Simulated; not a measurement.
## Simulated XPS, UPS and emission spectra of CaF2

What would valence photoemission of CaF2 look like, and what sets its shape?

Method: DFT, LDA, plane-wave PAW, default files, scalar-relativistic, in the first sound run; inputs show where later runs differ.

**1. The starting structure**

It takes space group Fm-3m (No. 225, cubic). Conventional cell: a = 5.462 Å, b = 5.462 Å, c = 5.462 Å, α = 90.00°, β = 90.00°, γ = 90.00°. Nearest to Ca lie 8 F at 2.37 Å. F has 4 Ca at 2.37 Å nearest. Farther neighbours and most contacts between anions are not listed.

**2. The base run**

The base run gives the projected DOS, from which the spectra are built. The DOS is taken on a denser mesh than the density.

input.yaml reads:

```yaml
crystal:
  lattice:
    - [0.0, 2.731, 2.731]
    - [2.731, 0.0, 2.731]
    - [2.731, 2.731, 0.0]
  atoms:
    - { symbol: Ca, position: [0.0, 0.0, 0.0] }
    - { symbol: F, position: [0.75, 0.75, 0.75] }
    - { symbol: F, position: [0.25, 0.25, 0.25] }
kpoints:
  mp_grid: { grid: [8, 8, 8] }
  band_path:
    path:
      - [[0.0, 0.0, 0.0], [0.5, 0.0, 0.5], [0.625, 0.25, 0.625]]
      - [[0.375, 0.375, 0.75], [0.0, 0.0, 0.0], [0.5, 0.5, 0.5], [0.5, 0.25, 0.75], [0.5, 0.0, 0.5]]
    npoints: 15
scf:
  occupations: { method: fermi_dirac, width: 0.02 }
  n_extra_bands: 10
hamiltonian:
  xc: lda
  pseudopotentials: { kind: paw }
output:
  forces: true
  stress: true
  dos:
    projected: true
    de: 0.05
    e_range: [-30, 12]
    nscf_kmesh: { grid: [14, 14, 14] }
  fatbands: true
  write_density: true
  write_potential: true
  elf: true
  volumetric_format: npy
```

The run is started by

```bash
> dft run input.yaml --threads 2 --pin off --max-ram 4096MiB --backend cpu --events-out ev --progress --plain --runs-dir out
```

Numbers of over 12 decimals in the logs are rounded to 6 here.

The program printed:

```text
scf.n_extra_bands = 10 over 12 filled bands (N_el = 24.0): the run solves 22 bands
Engine: dft, x86_64-unknown-linux-gnu
Pseudopotentials: kind: paw
Pseudopotential: Ca, paw, valence charge 10, recommended cutoff 420 eV (normal), Ca.paw
Pseudopotential: F, paw, valence charge 7, recommended cutoff 420 eV (normal), F.paw
Functional definition: SPW92
  exchange = slater_x
  correlation = pw_c
Crystal: 3 atoms, lattice volume = 40.738 Å³
Basis set: ecut = 420 eV, 821 PW (Γ)
Bands: 22, of which v1, the nominal top of the filled ones, is band 12 counted from 1 (11 counted from 0)
Symmetry: 48 space group operations
Space group: Fm-3m (ITA 225), of the structure as read, at distance tolerance 3.4e-5 Å
k-points: 29 of 512
Non-local potential: Ca, projectors of the file, l = 0: 3, l = 1: 2, l = 2: 2
Non-local potential: F, projectors of the file, l = 0: 2, l = 1: 2, l = 2: 1
PAW form: soft (Blöchl's): semilocal exchange-correlation on the pseudo side does not see the compensation charge
PAW frozen core: Ca, regenerated for the run's functional, and the local potential with it (the file was generated under x = pbe(κ = 0.804, μ = 0.219515), c = pbe(β = 0.066725))
PAW frozen core: F, regenerated for the run's functional, and the local potential with it (the file was generated under x = pbe(κ = 0.804, μ = 0.219515), c = pbe(β = 0.066725))
PAW one-centre angular grid: Ca, 110 points (default); XC on 64 Gauss nodes
PAW one-centre angular grid: F, 110 points (default); XC on 64 Gauss nodes
Initial density: superposition of atomic densities (neutral atoms: chi_scale 0, normalization atom), corrected by the library's trained network
Initial wavefunctions: pseudopotential atomic-orbital guess
Functional: x = slater, c = lda
SCF iter   1: F=—  HF=-3366.626311 eV  |F-HF|=—  |Δ(HF+E_count)|=         —  Δρ=1.91e-2  dr2=1.06e-1  ethr=1.77e-3  ⟨swp⟩=7.2  Hψ=3765  notcnv=0  defer=13
preconditioner: auto → none  [insulator: Δε(μ)=6.639 eV  Ē_g=21.526 eV  σ=0.020 eV  W_gap=1.00  n_scr=14 (ndim 8)  ℏωp=27.3 eV  f_vac=0.118  D(μ)=0.00/eV (n_scr^D=0)  ε∞_Penn≈2.6]
SCF iter   2: F=—  HF=-3366.598366 eV  |F-HF|=—  |Δ(HF+E_count)|=   2.79e-2  Δρ=1.01e-2  dr2=1.97e-2  ethr=4.43e-4  ⟨swp⟩=2.0  Hψ=1353  notcnv=0  defer=81
SCF iter   3: F=—  HF=-3366.592144 eV  |F-HF|=—  |Δ(HF+E_count)|=   6.22e-3  Δρ=1.96e-3  dr2=8.37e-4  ethr=8.21e-5  ⟨swp⟩=2.0  Hψ=980  notcnv=0  defer=81
SCF iter   4: F=—  HF=-3366.591890 eV  |F-HF|=—  |Δ(HF+E_count)|=   2.54e-4  Δρ=5.21e-4  dr2=3.44e-5  ethr=3.49e-6  ⟨swp⟩=2.2  Hψ=798  notcnv=0  defer=81
SCF iter   5: F=—  HF=-3366.591874 eV  |F-HF|=—  |Δ(HF+E_count)|=   1.52e-5  Δρ=3.46e-5  dr2=1.50e-7  ethr=1.43e-7  ⟨swp⟩=2.4  Hψ=804  notcnv=0  defer=81
SCF iter   6: F=-3366.591874 eV  HF=-3366.591874 eV  |F-HF|=8.23e-11  |Δ(HF+E_count)|=   2.51e-8  Δρ=1.60e-6  dr2=5.73e-10  ethr=4.17e-10  ⟨swp⟩=11.9  Hψ=4028  notcnv=0
SCF 1 converged in 6 iterations: F = -3366.591874 eV  dr2 = 5.73e-10
  greatest PAW one-centre occupation: 0.996 electrons in one spin orbital (limit 2), on the Ca atom at site 0 (counted from 0), in its partial waves of l = 0
NSCF: frozen V_eff on 92 k-points
NSCF: frozen V_eff on 104 k-points
SCF converged after 6 iterations
Free energy (F): -3366.591874 eV
Harris-Foulkes:  -3366.591874 eV  (|F-HF|=8.23e-11)
Internal energy: -3366.591874 eV  (E = F + TS)
E sigma→0 (E₀):  -3366.591874 eV
Fermi energy:    6.369058 eV
--- Per-component energies (eV) ---
  E_band       = -193.090139
  E_kinetic    = 688.887443
  E_local      = -1787.312816  (includes V_loc(G=0)·N_el)
  E_nonlocal   = 218.033804
  E_hartree    = 630.498278
  E_xc         = -292.600253
  E_vxc        = -373.774063  (∫ρ·V_xc dr)
  E_paw        = -1191.221657  (= ΣΔE_a)
  E_vpaw       = -199.924986  (= ΣTr[D̂ρ^β])
  E_aug_tail   = 0.004021  (compensation charges beyond the density's cutoff)
  E_ewald      = -1633.390363
  E_core_change = 0.509669  (= ΣΔE_core)
  E_smearing   = -0.000000  (= −TS)
  E_closure    = -0.000000  (closes the sum)
  Σ components = -3366.591874   (vs F -3366.591874, Δ=0.00e0)
--- Forces (eV/Å), atoms counted from 1 ---
  atom   1  Ca    -0.00000000     0.00000000    -0.00000000
  atom   2  F      0.00000000     0.00000000    -0.00000000
  atom   3  F      0.00000000     0.00000000    -0.00000000
  max |Σ_I F_I| component: 1.39e-17 eV/Å
--- Stress (GPa, compression-positive) ---
       -6.452997       0.000000       0.000000
       -0.000000      -6.452997      -0.000000
        0.000000      -0.000000      -6.452997
  P = ⅓ Tr σ = -6.4530 GPa (-64.530 kbar)
--- Band table (eV; the first three rows and the last of 29) ---
  k-point 0: bands = [... 8 lower, 0.7286, 2.6314, 2.6314, 2.6314, 9.8157, 11.9369, 11.9369, 14.0858, ... 6 higher]
  k-point 1: bands = [... 8 lower, 0.8607, 2.4406, 2.5569, 2.5569, 10.2203, 11.9698, 11.9698, 13.9332, ... 6 higher]
  k-point 2: bands = [... 8 lower, 1.1702, 2.0464, 2.3697, 2.3697, 11.1386, 12.0487, 12.0487, 13.6742, ... 6 higher]
  k-point 28: bands = [... 8 lower, 1.8264, 1.8264, 2.6045, 2.7987, 11.1072, 12.5447, 12.7423, 12.7423, ... 6 higher]
```

It took 11 s on 2 threads of Intel Xeon Platinum 8259CL at 2.50GHz (Skylake/Cascade Lake), shared host; peak memory 0.37 GiB.

This step gave:

```yaml
free_energy: -3366.5919 eV
fermi_energy: 6.369 eV
symmetry_operations: 48
pressure: -6.453 GPa
gap_on_the_k_mesh: 6.925 eV
zero_of_energy: valence-band maximum
share_of_occupied_states_in_no_projected_shell: 0.0097 of the occupied states in the window
gap_on_the_path: 6.925 eV
least_direct_gap_on_the_path: 7.184 eV
valence_top_on_path: 0 eV
```

Electronic bands along the path, in eV, zero at the valence-band maximum; v1 is the highest filled band, c1 the lowest empty one:

| point | v4 | v3 | v2 | v1 |
| --- | --- | --- | --- | --- |
| Γ | -2.16 | -0.26 | -0.26 | -0.26 |
| 0.47 of the way | -1.54 | -1.28 | -0.25 | -0.25 |
| X | -1.68 | -0.37 | -0.37 | 0.00 |
| 0.47 of the way | -1.65 | -0.44 | -0.39 | -0.02 |
| U | -1.53 | -0.66 | -0.45 | -0.10 |
| jump to K | -1.53 | -0.66 | -0.45 | -0.10 |
| 0.53 of the way | -1.46 | -1.14 | -0.77 | -0.23 |
| Γ | -2.16 | -0.26 | -0.26 | -0.26 |
| 0.47 of the way | -1.76 | -0.79 | -0.49 | -0.49 |
| L | -1.33 | -1.27 | -0.85 | -0.85 |
| 0.53 of the way | -1.28 | -0.99 | -0.46 | -0.41 |
| W | -1.06 | -1.06 | -0.29 | -0.09 |
| 0.47 of the way | -1.48 | -0.61 | -0.33 | -0.04 |
| X | -1.68 | -0.37 | -0.37 | 0.00 |

Of the projections kept (Ca s, F p, not projected), the largest for each band there; the rest of the weight can lie on other orbitals:

```
point        v4        v3        v2        v1
    Γ  F p 0.96  F p 0.99  F p 0.99  F p 0.99
    X  F p 0.97  F p 0.98  F p 0.98  F p 1.00
    U  F p 0.97  F p 0.97  F p 0.98  F p 0.99
    K  F p 0.97  F p 0.97  F p 0.98  F p 0.99
    Γ  F p 0.96  F p 0.99  F p 0.99  F p 0.99
    L  F p 0.92  F p 0.97  F p 0.98  F p 0.98
```

The electronic bands as a text plot (rows in eV):

```
   -0.1 |          *******                                *******
   -0.2 |                 *******                       **
   -0.3 |**********              *********              *******
   -0.4 | *       ********         ***   ***          **       **
   -0.5 |  *            * **      * *     * *        *        *
   -0.6 |        *       *  *    * *       * **     **       *
   -0.8 |   *             *  *    *         *  *   **       *
   -0.9 |       *          *    *               ****       *
   -1.0 |    *              * ** *           *      *****
   -1.1 |      *              **              *    *    ***
   -1.2 |                    *                 ****    *   *
   -1.3 |     *             * * *              ****  **     *
   -1.5 |                 **   *              *    **        *
   -1.6 |     *         **    * **           *  ****          *
   -1.7 |    *     ******   **                 *   **          **
   -1.8 |   *  * **      ***     **        ****     **        *
   -1.9 |      **                 **      * *        *       *
   -2.0 | ** ** *              ******    ***          **    *
   -2.2 |****                **    *******              ****
   -2.3 |        *         **                            **
   -2.4 |         *       *                                *
   -2.5 |                *                                  *
   -2.6 |               *                                    *
   -2.7 |          *****                                      ***
         Γ           X  U|K            Γ         L        W     X
```

The DOS has structure finer than the step of the table below, so its rows give means over 2 eV, whole bins alone (the curve runs from -21.4 to 15.4 eV). Peaks (eV: height): total -19.7: 11.9, -16.8: 18.8, -0.3: 10.4, 10.9: 11.2; F 2p -1.8: 7.27, -0.3: 10.2; Ca 4p/3d* 8.3: 2.56, 9.8: 5.99, 10.2: 4.15, 10.9: 10.9; Ca 4s -19.7: 0.893, 8.5: 0.602, 9.8: 0.671, 14.5: 0.427; F 2s -19.7: 9.44, -19.2: 3.74.

* holds the states left over by the projection beside any projected weight of its own. DOS against E, zero at the valence-band maximum; means over each step; values in states/eV/cell:

```csv
E (eV),total,F 2p,Ca 4p/3d*,Ca 4s,F 2s,Ca 3p
-20,1.81,0.00520,0,0.0754,1.55,0.179
-18,0.188,3.4e-4,0,2.5e-4,0.184,0.00282
-16,3.00,0.0334,0,0.00105,0.188,2.78
-14,0,0,0,0,0,0
-12,0,0,0,0,0,0
-10,0,0,0,0,0,0
-8,0,0,0,0,0,0
-6,0,0,0,0,0,0
-4,0,0,0,0,0,0
-2,3.35,3.18,0.0987,0.0643,0.00680,0
0,2.65,2.60,0.0449,0.00572,0.00203,0
2,0,0,0,0,0,0
4,0,0,0,0,0,0
6,4.8e-4,0,0,3.7e-4,1.0e-4,0
8,1.00,0.0347,0.743,0.197,0.0295,0
10,3.81,0.0563,3.56,0.176,0.0198,0
12,1.04,0.0317,0.874,0.126,0.00621,0
14,0.918,0.0236,0.628,0.258,0.00920,0
```

Simulated valence spectra by photon energy, shown to 13 eV, since a deeper line would dwarf them at some energies; the 100 % can be that line's tail at the edge; this run's widths, added to any smearing of the DOS itself: Gaussian 0.45 eV, Lorentzian 0.05 eV plus 0.05 an eV of depth. The intensity by binding energy, zero at the valence-band maximum; values in % of the maximum within 13 eV:

```csv
binding energy (eV),21.2 eV,60 eV,250 eV,1486.7 eV,5950 eV
-1.0,0.808,0.824,0.941,1.49,2.62
-0.5,1.98,2.00,2.12,2.69,3.84
0.0,33.2,33.2,33.3,33.5,32.4
0.5,97.4,97.4,97.5,97.7,94.1
1.0,62.6,62.6,62.9,64.7,68.5
1.5,74.0,74.1,74.5,77.3,85.9
2.0,78.2,78.3,78.6,81.3,89.7
2.5,22.0,22.0,22.3,24.4,32.8
3.0,3.69,3.71,3.92,5.03,8.07
3.5,1.12,1.15,1.36,2.34,4.47
4.0,0.623,0.652,0.874,1.90,4.06
4.5,0.406,0.438,0.677,1.78,4.05
5.0,0.289,0.323,0.581,1.77,4.20
5.5,0.217,0.254,0.534,1.82,4.44
6.0,0.169,0.209,0.515,1.91,4.75
6.5,0.136,0.180,0.514,2.04,5.13
7.0,0.111,0.160,0.527,2.20,5.58
7.5,0.0932,0.146,0.553,2.40,6.11
8.0,0.0791,0.138,0.590,2.64,6.73
8.5,0.0680,0.134,0.639,2.93,7.47
9.0,0.0592,0.133,0.702,3.27,8.35
9.5,0.0519,0.135,0.781,3.69,9.41
10.0,0.0459,0.141,0.881,4.21,10.7
10.5,0.0409,0.150,1.01,4.85,12.3
11.0,0.0367,0.164,1.17,5.66,14.3
11.5,-,0.183,1.38,6.70,16.8
12.0,-,0.210,1.66,8.09,20.2
12.5,-,0.248,2.05,9.98,24.7
```

Maxima picked by a test of local sharpness, so broad peaks and shoulders can be missing; peaks within 0.45 eV of a curve's cut are left out. Valence peaks, by row:

```
photon energy (eV)  binding energy (eV)  height (% of the maximum within 13 eV)  main shell  its share (%)
              21.2                1.811                                   88.13        F 2p          99.88
              21.2               0.4112                                     100        F 2p          99.96
                60                19.46                                   9.526        F 2s          90.77
                60                16.56                                   10.24       Ca 3p          80.04
                60                1.811                                   88.15        F 2p          99.83
                60               0.4112                                     100        F 2p          99.94
               250                19.46                                   59.11        F 2s          85.06
               250                16.56                                   106.4       Ca 3p          91.71
               250                1.811                                   88.52        F 2p          99.08
               250               0.4112                                     100        F 2p          99.61
              1487                19.46                                   335.8        F 2s          87.62
              1487                16.56                                   502.4       Ca 3p          90.34
              1487                1.811                                   91.39        F 2p          94.25
              1487               0.4112                                     100        F 2p          97.83
              5950                19.46                                    1118        F 2s          91.58
              5950                16.56                                    1116       Ca 3p          84.98
              5950                1.811                                     100        F 2p          77.84
              5950               0.4612                                   95.57        F 2p          92.06
```

The intensity, F K has structure finer than the step of the table below, so its rows give means over 0.5 eV, whole bins alone (the curve runs from -21.4 to 1.41 eV). Peaks (eV: height): -1.79: 91.7, -0.49: 99.9.

Shapes are the site's partial DOS without matrix elements, which overweights lines from ligand s bands. Intensity, F K against emission energy less the core level's binding energy, zero at the valence-band maximum; means over each step:

| emission energy less the core level's binding energy (eV) | intensity, F K (% of the unpolarised maximum) |
| --- | --- |
| -21.0 | 0.0531 |
| -20.5 | 0.0741 |
| -20.0 | 0.113 |
| -19.5 | 0.147 |
| -19.0 | 0.144 |
| -18.5 | 0.135 |
| -18.0 | 0.170 |
| -17.5 | 0.302 |
| -17.0 | 0.572 |
| -16.5 | 0.656 |
| -16.0 | 0.416 |
| -15.5 | 0.217 |
| -15.0 | 0.136 |
| -14.5 | 0.106 |
| -14.0 | 0.0932 |
| -13.5 | 0.0888 |
| -13.0 | 0.0887 |
| -12.5 | 0.0913 |
| -12.0 | 0.0962 |
| -11.5 | 0.103 |
| -11.0 | 0.111 |
| -10.5 | 0.122 |
| -10.0 | 0.135 |
| -9.5 | 0.151 |
| -9.0 | 0.171 |
| -8.5 | 0.195 |
| -8.0 | 0.225 |
| -7.5 | 0.264 |
| -7.0 | 0.313 |
| -6.5 | 0.379 |
| -6.0 | 0.470 |
| -5.5 | 0.599 |
| -5.0 | 0.793 |
| -4.5 | 1.11 |
| -4.0 | 1.69 |
| -3.5 | 3.04 |
| -3.0 | 8.55 |
| -2.5 | 32.1 |
| -2.0 | 78.4 |
| -1.5 | 83.2 |
| -1.0 | 77.7 |
| -0.5 | 94.4 |
| 0.0 | 46.9 |
| 0.5 | 8.15 |
| 1.0 | 2.83 |

Sums over each group's atoms; left-over states aren't shared out by site. Site centres, by row:

```csv
group,element,shell,occupied states,centre of occupied part (eV),centre up to the window's top (eV)
Ca1,Ca,4s,0.2934,-11.12,7.94
Ca1,Ca,3p,5.917,-16.75,-16.75
F2,F,2s,3.859,-19.03,-18.08
F2,F,2p,11.63,-1.297,-0.9907
```

Shapes are the site's partial DOS without matrix elements, which overweights lines from ligand s bands. Emission peaks, by row:

```csv
line,energy (eV),height (%)
F K,-1.761,91.84
F K,-0.4612,100
```

ELF in the ac plane of a cell with a along [110], b along [-110] and c along [001] of the cube at fractional y = 0.000, with atoms of Ca and F within 0.2 Å of it. It is the smooth field of the valence electrons, not physical close to the nuclei.

Ten even steps from '_' (0.00) to '@' (0.85), each cell a mean:
```
@@@@##....::::..--@@@@@@@@##....::::..--@@@@
@@%%--::**%%##==::**@@@@%%--::**%%##==::**@@
==::..**@@%%@@%%--..====::..**@@%%@@%%--..==
____::%%%%**##@@++..______::%%%%**##@@++..__
____--##@@%%@@%%++..______--##@@%%@@%%++..__
____::++##%%%%**--________::++##%%%%**--____
______..::----..____________..::----..______
__________..____________________..__________
______::++**++==::__________::++**++==::____
____::**%%@@@@##==..______::**%%@@@@##==..__
____--%%@@##%%@@++..______--%%@@##%%@@++..__
..__::##@@##%%@@==__....__::##@@##%%@@==__..
##++::==%%@@@@##::--####++::==%%@@@@##::--##
@@@@++..==**++::::%%@@@@@@++..==**++::::%%@@
@@@@##..__..____==@@@@@@@@##..__..____==@@@@
```
Columns run along a (7.7 Å), rows up along c (5.5 Å), edges of the conventional cell, whose origin can differ from the input's. Atoms in or near the plane, at fractional coordinates: Ca at (0.00, 0.00), Ca at (0.50, 0.00), F at (0.25, 0.75), F at (0.75, 0.75), F at (0.25, 0.25), F at (0.75, 0.25).

Electrostatic potential energy in the ac plane of a cell with a along [110], b along [-110] and c along [001] of the cube at fractional y = 0.000, with atoms of Ca and F within 0.2 Å of it. With pseudopotentials it is smooth inside the atoms' cores, unlike the true potential.

Ten even steps from '0' (-47 eV) to '9' (11 eV), each cell a mean:
```
0168999973001689999730
3579988986335799889863
7899523798778995237987
9998311699999983116999
9999523799999995237999
9999978999999999789999
9999999999999999999999
9999999999999999999999
9999999999999999999999
9999756999999997569999
9999312699999993126999
8998312699889983126998
5789745897657897458976
1379999985113799999851
0058999972000589999720
```
Columns run along a (7.7 Å; values clipped at the 3rd and 97th percentile), rows up along c (5.5 Å), edges of the conventional cell, whose origin can differ from the input's. Atoms in or near the plane, at fractional coordinates: Ca at (0.00, 0.00), Ca at (0.50, 0.00), F at (0.25, 0.75), F at (0.75, 0.75), F at (0.25, 0.25), F at (0.75, 0.25).

Valence density in the ac plane of a cell with a along [110], b along [-110] and c along [001] of the cube at fractional y = 0.000, with atoms of Ca and F within 0.2 Å of it. It is the smooth field of the valence electrons, not physical close to the nuclei.

Ten even steps from '0' (0 e/Å³) to '9' (12 e/Å³), each cell a mean:
```
4200000001442000000014
2100000000121000000001
0000253100000002531000
0000497100000004971000
0000254100000002541000
0000010000000000100000
0000000000000000000000
0000000000000000000000
0000000000000000000000
0000121000000001210000
0000386100000003861000
0000386100000003861000
0000121000000001210000
3100000001231000000012
5300000002453000000024
```
Columns run along a (7.7 Å), rows up along c (5.5 Å), edges of the conventional cell, whose origin can differ from the input's. Atoms in or near the plane, at fractional coordinates: Ca at (0.00, 0.00), Ca at (0.50, 0.00), F at (0.25, 0.75), F at (0.75, 0.75), F at (0.25, 0.25), F at (0.75, 0.25).

The spectra weight each projected shell by its atomic cross section (Dirac–Hartree–Slater) and angular factor, for unpolarised light with the analyser at 54.7° from the beam. Broadening, on top of any smearing of the DOS itself: a Gaussian of 0.45 eV and a Lorentzian of 0.05 eV plus 0.05 times the binding energy (full widths), Fermi edge at 300 K. Curves are cut 10 eV under the photon energy, above any shell that the free atom's threshold puts out of reach, or at the lower edge of the window: 11.2 eV at 21.2 eV, 21.4 eV at 60 eV, 21.4 eV at 250 eV, 21.4 eV at 1486.7 eV and 21.4 eV at 5950 eV. A star in tables and legends marks shells that hold the states left over by the projection (1.0 % of the filled ones), a stand-in for orbitals that the files don't project on. Dipole terms alone, which is rough above 3 keV; no background, satellites or final-state effects.

Share of each shell in the spectrum's area (%), by photon energy:

```csv
shell,21.2 eV,60 eV,250 eV,1486.7 eV,5950 eV
Ca 3p,0.0,6.8,37.4,49.4,40.9
F 2s,0.0,8.8,23.7,39.4,54.2
F 2p,99.9,84.2,38.7,10.8,3.9
```

Cross sections used, in Mb an electron:

```csv
shell,21.2 eV,60 eV,250 eV,1486.7 eV,5950 eV
Ca 3p,-,0.17,0.076,0.0011,1.5e-5
F 2s,-,0.35,0.074,0.0014,3.0e-5
F 2p,2.0,1.1,0.039,1.3e-4,6.9e-7
```

At this lattice the functional leaves a pressure of -6.5 GPa, which narrows the bands against the functional's own equilibrium.

(Part 1 of 4 ends here.)

[Logs are printed without paths, hosts, clocks, repeated set-up lines and the standing remarks that a program may print on its own settings, such as how far it seeks lower states.]

[Hosts, paths, dates, database ids (printed as entryN), source tags and the programs' standing remarks are cut or masked in the printed files.]

[Maps of the electrostatic potential energy from the program leave out the sawtooth potential of an applied field or a dipole correction, so their vacuum need not be flat; work functions include it.]

[Peak lists hold at most the 14 tallest peaks of each spectrum; further lines can be left out.]
